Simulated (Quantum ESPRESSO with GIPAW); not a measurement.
# Solid-state NMR of Al2O3 by GIPAW

Wanted: NMR shieldings for each site of Al2O3.

Program: Quantum ESPRESSO with GIPAW 8.0dev (patched build). Level of theory: DFT, PBEsol, plane-wave PAW (pslibrary 1.0.0 recipes), scalar-relativistic, GIPAW; a patched development version of the program. Results are calculated unless marked as measured.

### 1. Starting point

Symmetry: Pbcn, No. 60, orthorhombic system. The conventional cell has a = 7.090 Å, b = 4.847 Å, c = 4.985 Å, α = 90.00°, β = 90.00°, γ = 90.00°. Nearest to Al lie 6 O at 1.87 to 2.03 Å. Nearest to O lie 4 Al at 1.87 to 1.97 Å. Nearest to O lie 4 Al at 1.89 to 2.03 Å. Farther neighbours and most contacts between anions are not listed.

The cell is a computed entry of the Materials Project; it need not be the form that is stable at ambient conditions.

A relaxation of the atoms beforehand (Quantum ESPRESSO with GIPAW) moved none by more than 0.003 Å.

### 2. The SCF step

The shielding is a linear response of the occupied states, which this run provides. It is converged far beyond what an energy needs, since the response uses the wavefunctions themselves. No empty states are asked for: the response is solved without them. The mesh has a spacing of 0.45 Å⁻¹ at most. The PAW files were made with ld1.x from the pslibrary 1.0.0 recipes, with GIPAW reconstruction switched on.

The input, scf.in:

```
&control
  calculation = 'scf'
  prefix = 'x'
  outdir = './tmp/'
  pseudo_dir = './'
/
&system
  ibrav = 0
  nat = 20
  ntyp = 2
  ecutwfc = 55
  ecutrho = 330
  nbnd = 48
/
&electrons
  conv_thr = 1.0d-10
  mixing_beta = 0.7
  electron_maxstep = 100
/
ATOMIC_SPECIES
  Al 26.982 Al.pbesol-n-kjpaw_psl.1.0.0-gipaw.UPF
  O 15.999 O.pbesol-n-kjpaw_psl.1.0.0-gipaw.UPF
CELL_PARAMETERS angstrom
  7.08994100 0.00000000 0.00000000
  0.00000000 4.84693300 0.00000000
  0.00000000 0.00000000 4.98540400
ATOMIC_POSITIONS crystal
  Al 0.10951121 0.75216327 0.03069614
  Al 0.89048879 0.75216327 0.46930386
  Al 0.39048879 0.74783673 0.53069614
  Al 0.60951121 0.74783673 0.96930386
  Al 0.89048879 0.24783673 0.96930386
  Al 0.10951121 0.24783673 0.53069614
  Al 0.60951121 0.25216327 0.46930386
  Al 0.39048879 0.25216327 0.03069614
  O 0.50000000 0.54904352 0.25000000
  O 0.00000000 0.95095648 0.75000000
  O 0.50000000 0.45095648 0.75000000
  O 0.00000000 0.04904352 0.25000000
  O 0.84625171 0.60721787 0.10214363
  O 0.15374829 0.60721787 0.39785637
  O 0.65374829 0.89278213 0.60214363
  O 0.34625171 0.89278213 0.89785637
  O 0.15374829 0.39278213 0.89785637
  O 0.84625171 0.39278213 0.60214363
  O 0.34625171 0.10721787 0.39785637
  O 0.65374829 0.10721787 0.10214363
K_POINTS automatic
  2 3 3 1 1 1
```

Command:

```
$ mpirun -np 4 pw.x -nk 4 -in scf.in > scf.out
```

Output:

```text
using ibrav=0 with symmetry is DISCOURAGED, use correct ibrav instead

     bravais-lattice index     =            0
     lattice parameter (alat)  =      13.3980  a.u.
     unit-cell volume          =    1156.1298 (a.u.)^3
     number of atoms/cell      =           20
     number of atomic types    =            2
     number of electrons       =        96.00
     number of Kohn-Sham states=           48
     kinetic-energy cutoff     =      55.0000  Ry
     charge density cutoff     =     330.0000  Ry
     scf convergence threshold =      1.0E-10
     mixing beta               =       0.7000
     number of iterations used =            8  plain     mixing
     Exchange-correlation= SLA-PW-PSX-PSC
                           (   1   4  10   8   0   0   0)
[...]
Al                3.00    26.98200     Al( 1.00)
     O                 6.00    15.99900     O ( 1.00)

      8 Sym. Ops., with inversion, found ( 6 have fractional translation)
[...]
number of k points=     4
[...]
Dense  grid:   117039 G-vectors     FFT dimensions: (  80,  54,  60)

     Smooth grid:    63717 G-vectors     FFT dimensions: (  64,  48,  48)

     Check: negative core charge=   -0.000001

     Initial potential from superposition of free atoms

     starting charge      95.9825, renormalised to      96.0000
     Starting wfcs are   80 randomized atomic wfcs

     Self-consistent Calculation

     iteration #  1     ecut=    55.00 Ry     beta= 0.70
     Davidson diagonalization with overlap
     ethr =  1.00E-02,  avg # of iterations =  1.0

     total energy              =    -801.62919773 Ry
     estimated scf accuracy    <       4.77998924 Ry

     iteration #  2     ecut=    55.00 Ry     beta= 0.70
     Davidson diagonalization with overlap
     ethr =  4.98E-03,  avg # of iterations =  4.0

     total energy              =    -804.61352536 Ry
     estimated scf accuracy    <       0.97131646 Ry

     iteration #  3     ecut=    55.00 Ry     beta= 0.70
     Davidson diagonalization with overlap
     ethr =  1.01E-03,  avg # of iterations =  4.2

     total energy              =    -804.42037905 Ry
     estimated scf accuracy    <       0.59541518 Ry

[...]
total energy              =    -804.73838602 Ry
[...]
iteration # 40     ecut=    55.00 Ry     beta= 0.70
     Davidson diagonalization with overlap
     ethr =  6.48E-13,  avg # of iterations = 10.2

     total energy              =    -804.73838602 Ry
     estimated scf accuracy    <          3.1E-10 Ry

     iteration # 41     ecut=    55.00 Ry     beta= 0.70
     Davidson diagonalization with overlap
     ethr =  3.19E-13,  avg # of iterations =  4.0

     End of self-consistent calculation
     [one-electron energies left out]

!    total energy              =    -804.73838602 Ry
     total all-electron energy =     -5680.507782 Ry
     estimated scf accuracy    <          3.1E-12 Ry

     The total energy is the sum of the following terms:
     one-electron contribution =     -64.88646304 Ry
     hartree contribution      =     105.96008427 Ry
     xc contribution           =    -111.62324087 Ry
     ewald contribution        =    -354.68916661 Ry
     one-center paw contrib.   =    -379.49959977 Ry

     convergence has been achieved in  41 iterations
[...]
JOB DONE.
```

Run time: 92 s. Hardware: 4 MPI ranks of Arm Neoverse V2, shared host; peak memory 1 GiB; 6.1 min of CPU time.

It converged in 41 cycles to an estimated accuracy of 3e-12 Ry, on 4 irreducible k-points.

### 3. Magnetic response

The job finds the current that a weak uniform field induces (applied as a long wave, q_gipaw) and the field that this current makes at each nucleus. On atoms with p or d valence electrons much of the paramagnetic part arises close to the nucleus, where the PAW partial waves rebuild the true states. pawproj makes the reconstruction use the PAW data sets' own projectors.

The input, nmr.in:

```
&inputgipaw
  job = 'nmr'
  prefix = 'x'
  tmp_dir = './tmp/'
  restart_mode = 'from_scratch'
  verbosity = 'low'
  q_gipaw = 0.01
  spline_ps = .true.
  conv_threshold = 1.0d-11
  use_nmr_macroscopic_shape = .false.
  pawproj(1) = .true.
  pawproj(2) = .true.
/
```

Command:

```
$ mpirun -np 4 gipaw.x -in nmr.in > nmr.out
```

Output:

```text
[banner, memory and clock lines left out]
[a note of our patched build left out]

     Parallelizing q-star over 1 images

     IMPORTANT: XC functional enforced from input :
     Exchange-correlation= PBESOL
                           (   1   4  10   8   0   0   0)
     Any further DFT definition will be discarded
     Please, verify this is what you really want

     Check: negative core charge=   -0.000001
[...]
alpha_pv=     37.5219 eV

     spline_ps is .false., expect some extrapolation errors

     q-space interpolation up to    66.00 Rydberg

     GIPAW job: nmr
     NMR macroscopic correction: no
[...]
Computing the magnetic susceptibility     isolve=0    ethr=  0.1000E-10
     Starting from scratch
     k-point #    1 of     4      pool #  1    cpu time:       1.2
[...]
End of magnetic susceptibility calculation

     f-sum rule (1st term):
           -90.1295          0.0000          0.0000
             0.0000        -90.1619          0.0000
             0.0000          0.0000        -90.1560

     f-sum rule (2nd term):
            -1.9957          0.0000          0.0000
             0.0000         -1.9832          0.0000
             0.0000          0.0000         -1.9843

     f-sum rule (should be   -92.1809):
           -92.1252          0.0000          0.0000
             0.0000        -92.1451          0.0000
             0.0000          0.0000        -92.1403

[... susceptibilities left out ...]
     Contributions to the NMR chemical shifts: -------------------------------

     Macroscopic shape contribution in ppm:                    0.00
             0.0000          0.0000          0.0000
             0.0000          0.0000          0.0000
             0.0000          0.0000          0.0000

     Core contribution in ppm:

     Atom  1  Al  pos: (  0.109511  0.514205  0.021584)  core sigma:         765.91
     Atom  2  Al  pos: (  0.890489  0.514205  0.329998)  core sigma:         765.91
     Atom  3  Al  pos: (  0.390489  0.511247  0.373167)  core sigma:         765.91
     Atom  4  Al  pos: (  0.609511  0.511247  0.681581)  core sigma:         765.91
     Atom  5  Al  pos: (  0.890489  0.169430  0.681581)  core sigma:         765.91
     Atom  6  Al  pos: (  0.109511  0.169430  0.373167)  core sigma:         765.91
     Atom  7  Al  pos: (  0.609511  0.172388  0.329998)  core sigma:         765.91
     Atom  8  Al  pos: (  0.390489  0.172388  0.021584)  core sigma:         765.91
     Atom  9  O   pos: (  0.500000  0.375345  0.175791)  core sigma:         270.50
     Atom 10  O   pos: (  0.000000  0.650107  0.527374)  core sigma:         270.50
     Atom 11  O   pos: (  0.500000  0.308290  0.527374)  core sigma:         270.50
     Atom 12  O   pos: (  0.000000  0.033528  0.175791)  core sigma:         270.50
     Atom 13  O   pos: (  0.846252  0.415115  0.071824)  core sigma:         270.50
     Atom 14  O   pos: (  0.153748  0.415115  0.279759)  core sigma:         270.50
     Atom 15  O   pos: (  0.653748  0.610337  0.423407)  core sigma:         270.50
     Atom 16  O   pos: (  0.346252  0.610337  0.631342)  core sigma:         270.50
     Atom 17  O   pos: (  0.153748  0.268520  0.631342)  core sigma:         270.50
     Atom 18  O   pos: (  0.846252  0.268520  0.423407)  core sigma:         270.50
     Atom 19  O   pos: (  0.346252  0.073298  0.279759)  core sigma:         270.50
     Atom 20  O   pos: (  0.653748  0.073298  0.071824)  core sigma:         270.50

     Bare contribution in ppm:

     Atom  1  Al  pos: (  0.109511  0.514205  0.021584)  bare sigma:         -19.96
[...]
Atom  2  Al  pos: (  0.890489  0.514205  0.329998)  bare sigma:         -19.96
[...]
Atom  3  Al  pos: (  0.390489  0.511247  0.373167)  bare sigma:         -19.96
[...]
Atom  4  Al  pos: (  0.609511  0.511247  0.681581)  bare sigma:         -19.96
[...]
Atom  5  Al  pos: (  0.890489  0.169430  0.681581)  bare sigma:         -19.96
[...]
Atom  6  Al  pos: (  0.109511  0.169430  0.373167)  bare sigma:         -19.96
[...]
Atom  7  Al  pos: (  0.609511  0.172388  0.329998)  bare sigma:         -19.96
[...]
Atom  8  Al  pos: (  0.390489  0.172388  0.021584)  bare sigma:         -19.96
[...]
Atom  9  O   pos: (  0.500000  0.375345  0.175791)  bare sigma:          34.12
[...]
Atom 10  O   pos: (  0.000000  0.650107  0.527374)  bare sigma:          34.12
[...]
Atom 11  O   pos: (  0.500000  0.308290  0.527374)  bare sigma:          34.12
[...]
Atom 12  O   pos: (  0.000000  0.033528  0.175791)  bare sigma:          34.12
[...]
Atom 13  O   pos: (  0.846252  0.415115  0.071824)  bare sigma:          36.38
[...]
Atom 14  O   pos: (  0.153748  0.415115  0.279759)  bare sigma:          36.38
[...]
Atom 15  O   pos: (  0.653748  0.610337  0.423407)  bare sigma:          36.38
[...]
Atom 16  O   pos: (  0.346252  0.610337  0.631342)  bare sigma:          36.38
[...]
Atom 11  O   pos: (  0.500000  0.308290  0.527374)  para_oo sigma:          -0.93
[...]
Atom 12  O   pos: (  0.000000  0.033528  0.175791)  para_oo sigma:          -0.93
[...]
Atom 13  O   pos: (  0.846252  0.415115  0.071824)  para_oo sigma:          -0.83
[...]
Atom 14  O   pos: (  0.153748  0.415115  0.279759)  para_oo sigma:          -0.83
[...]
Atom 15  O   pos: (  0.653748  0.610337  0.423407)  para_oo sigma:          -0.83
[...]
Atom 16  O   pos: (  0.346252  0.610337  0.631342)  para_oo sigma:          -0.83
[...]
Atom 17  O   pos: (  0.153748  0.268520  0.631342)  para_oo sigma:          -0.83
[...]
Atom 18  O   pos: (  0.846252  0.268520  0.423407)  para_oo sigma:          -0.83
[...]
Atom 19  O   pos: (  0.346252  0.073298  0.279759)  para_oo sigma:          -0.83
[...]
Atom 20  O   pos: (  0.653748  0.073298  0.071824)  para_oo sigma:          -0.83
[...]
Paramagnetic US L_R Q_R contribution in ppm:

     Atom  1  Al  pos: (  0.109511  0.514205  0.021584)  para_lq sigma:          -0.05
[...]
Atom  2  Al  pos: (  0.890489  0.514205  0.329998)  para_lq sigma:          -0.05
[...]
Atom  3  Al  pos: (  0.390489  0.511247  0.373167)  para_lq sigma:          -0.05
[...]
Atom  4  Al  pos: (  0.609511  0.511247  0.681581)  para_lq sigma:          -0.05
[...]
Atom  5  Al  pos: (  0.890489  0.169430  0.681581)  para_lq sigma:          -0.05
[...]
Atom  6  Al  pos: (  0.109511  0.169430  0.373167)  para_lq sigma:          -0.05
[...]
Atom  7  Al  pos: (  0.609511  0.172388  0.329998)  para_lq sigma:          -0.05
[...]
Atom  8  Al  pos: (  0.390489  0.172388  0.021584)  para_lq sigma:          -0.05
[...]
Atom  9  O   pos: (  0.500000  0.375345  0.175791)  para_lq sigma:        -205.17
[...]
Atom 10  O   pos: (  0.000000  0.650107  0.527374)  para_lq sigma:        -205.17
[...]
Atom 11  O   pos: (  0.500000  0.308290  0.527374)  para_lq sigma:        -205.17
[...]
Atom 12  O   pos: (  0.000000  0.033528  0.175791)  para_lq sigma:        -205.17
[...]
Atom 13  O   pos: (  0.846252  0.415115  0.071824)  para_lq sigma:        -206.96
[...]
Atom 14  O   pos: (  0.153748  0.415115  0.279759)  para_lq sigma:        -206.96
[...]
Atom 15  O   pos: (  0.653748  0.610337  0.423407)  para_lq sigma:        -206.96
[...]
Atom 16  O   pos: (  0.346252  0.610337  0.631342)  para_lq sigma:        -206.96
[...]
Atom 17  O   pos: (  0.153748  0.268520  0.631342)  para_lq sigma:        -206.96
[...]
Atom 18  O   pos: (  0.846252  0.268520  0.423407)  para_lq sigma:        -206.96
[...]
Atom 19  O   pos: (  0.346252  0.073298  0.279759)  para_lq sigma:        -206.96
[...]
Atom 20  O   pos: (  0.653748  0.073298  0.071824)  para_lq sigma:        -206.96
[...]
Total NMR chemical shifts in ppm: ---------------------------------------
     (adopting the Simpson convention for anisotropy and asymmetry)-----------

     Atom  1  Al  pos: (  0.109511  0.514205  0.021584)  Total sigma:         531.80
           527.3761          2.6114         -0.6810
             0.5577        535.2607         -2.3709
             3.0829          1.1561        532.7500

     Al      1    anisotropy:     -7.51    eta:    0.5266
[...]
Atom  2  Al  pos: (  0.890489  0.514205  0.329998)  Total sigma:         531.80
[... its tensor is left out ...]
     Atom  3  Al  pos: (  0.390489  0.511247  0.373167)  Total sigma:         531.80
[... its tensor is left out ...]
     Atom  4  Al  pos: (  0.609511  0.511247  0.681581)  Total sigma:         531.80
[... its tensor is left out ...]
     Atom  5  Al  pos: (  0.890489  0.169430  0.681581)  Total sigma:         531.80
[... its tensor is left out ...]
     Atom  6  Al  pos: (  0.109511  0.169430  0.373167)  Total sigma:         531.80
[... its tensor is left out ...]
     Atom  7  Al  pos: (  0.609511  0.172388  0.329998)  Total sigma:         531.80
[... its tensor is left out ...]
     Atom  8  Al  pos: (  0.390489  0.172388  0.021584)  Total sigma:         531.80
[... its tensor is left out ...]
     Atom  9  O   pos: (  0.500000  0.375345  0.175791)  Total sigma:         130.63
           141.1858         -0.0000          7.8927
            -0.0000        116.9701          0.0000
             9.8426          0.0000        133.7391

     O       9    anisotropy:     24.67    eta:    0.6611
[...]
Atom 10  O   pos: (  0.000000  0.650107  0.527374)  Total sigma:         130.63
[... its tensor is left out ...]
     Atom 11  O   pos: (  0.500000  0.308290  0.527374)  Total sigma:         130.63
[... its tensor is left out ...]
     Atom 12  O   pos: (  0.000000  0.033528  0.175791)  Total sigma:         130.63
[... its tensor is left out ...]
     Atom 13  O   pos: (  0.846252  0.415115  0.071824)  Total sigma:         138.51
           139.8174          7.8037        -12.0196
             8.7409        133.3452          1.2955
           -10.7335          1.1368        142.3782

     O      13    anisotropy:     22.78    eta:    0.9119
[...]
Atom 14  O   pos: (  0.153748  0.415115  0.279759)  Total sigma:         138.51
[... its tensor is left out ...]
     Atom 15  O   pos: (  0.653748  0.610337  0.423407)  Total sigma:         138.51
[... its tensor is left out ...]
     Atom 16  O   pos: (  0.346252  0.610337  0.631342)  Total sigma:         138.51
[... its tensor is left out ...]
     Atom 17  O   pos: (  0.153748  0.268520  0.631342)  Total sigma:         138.51
[... its tensor is left out ...]
     Atom 18  O   pos: (  0.846252  0.268520  0.423407)  Total sigma:         138.51
[... its tensor is left out ...]
     Atom 19  O   pos: (  0.346252  0.073298  0.279759)  Total sigma:         138.51
[... its tensor is left out ...]
     Atom 20  O   pos: (  0.653748  0.073298  0.071824)  Total sigma:         138.51
[... its tensor is left out ...]
```

The job ended after 5.1 min (4 MPI ranks; peak memory 0.6 GiB).

The f-sum rule is met to 0.056 of 92.2 (0.06 %). Converged shieldings require that this miss be small, but a small miss does not prove them.

From the symmetric part of each tensor, with principal values σ11 ≤ σ22 ≤ σ33: σ_iso is their mean, the span is σ33 − σ11 and the skew 3(σ_iso − σ22)/span. (gipaw.x prints an anisotropy in another convention.)

```
site  atom no.  atoms in cell  σ_iso (ppm)  span (ppm)   skew
  Al         1              8        531.8         8.8  -0.40
O(1)         9              4        130.6        30.1   0.28
O(2)        13              8        138.5        29.7   0.07
```

The macroscopic shape term is switched off. For a spherical sample the valence susceptibility of this run would add about 10 ppm to every site, a rough estimate, since the susceptibility converges slowly and lacks part of the PAW terms. Differences within the crystal don't depend on it, but shieldings of different compounds can't be compared to better than a few ppm without it.

In this run the largest span is that of O(1) (site symmetry 2), with principal values 117.0, 127.8 and 147.1 ppm.

27Al and 17O also have a quadrupolar coupling here. It is not given: on PAW files the efg job of this gipaw.x leaves out the augmentation charge of neighbouring atoms and can miss by tens of per cent.

### 4. Sites, surroundings and shifts

Covalently bonded atoms count as neighbours within 1.18 times the sum of their radii. Otherwise a cation's neighbours lie within 1.2 times its shortest bond (1.3 for large cations, each anion's radius taken off where they differ), and an anion's are the cations that count it.

```
site  atom no.  atoms in cell  surroundings     bonds (Å)  σ_iso (ppm)
  Al         1              8          AlO6  1.87 to 2.03        531.8
O(1)         9              4  bound to Al4  1.87 to 1.97        130.6
O(2)        13              8  bound to Al4  1.89 to 2.03        138.5
```

The 2 O sites spread over 7.9 ppm in shielding, from O(1) (least shielded) to O(2).

### 5. Other settings and structures

Each row names what was changed: another functional shows how far the paramagnetic term hangs on the exchange-correlation form.

Changes of σ_iso (ppm) against the run above (PBEsol, cutoffs 55 and 330 Ry, mesh 2×3×3, 27 min). Times are CPU times of pw.x and gipaw.x together, on 4 MPI ranks of Arm Neoverse V2, shared host; on a shared host they are rough.

```
run  CPU time  f-sum miss    Al  O(1)  O(2)
PBE    25 min       0.052  +2.8  +7.7  +7.6
```

### 6. Outcome

* 27Al shielding without shape term: 531.8 ppm
* 17O shielding without shape term: 130.6, 138.5 ppm

27Al has one site (AlO6), with isotropic shielding 531.8 ppm (shape term left out). A shift needs a reference, δ = σ_ref − σ, fixed on measured compounds; for 27Al of this kind at this level too few were at hand, or they scattered too widely about a line, so none is given. A finer mesh and a higher cutoff were not carried through on these files. The largest change with the functional is 7.7 ppm in absolute shielding; part of that drops out once each functional has its own reference line. This build of gipaw.x prints that it is not audited and that its numbers are no references by themselves. It also reports spline_ps as false although the input sets it; why was not traced.

[Banner, clock, file and message-heading lines were taken out of the pw.x and gipaw.x logs.]

[Logs are printed without paths, hosts, clocks, repeated set-up lines and the standing remarks that a program may print on its own settings, such as how far it seeks lower states.]

[Hosts, paths, dates, database ids (printed as entryN), source tags and the programs' standing remarks are cut or masked in the printed files.]

[Where no reference line passes its bar on scatter, no shift is given, so a measured shift of this compound may stand uncompared.]
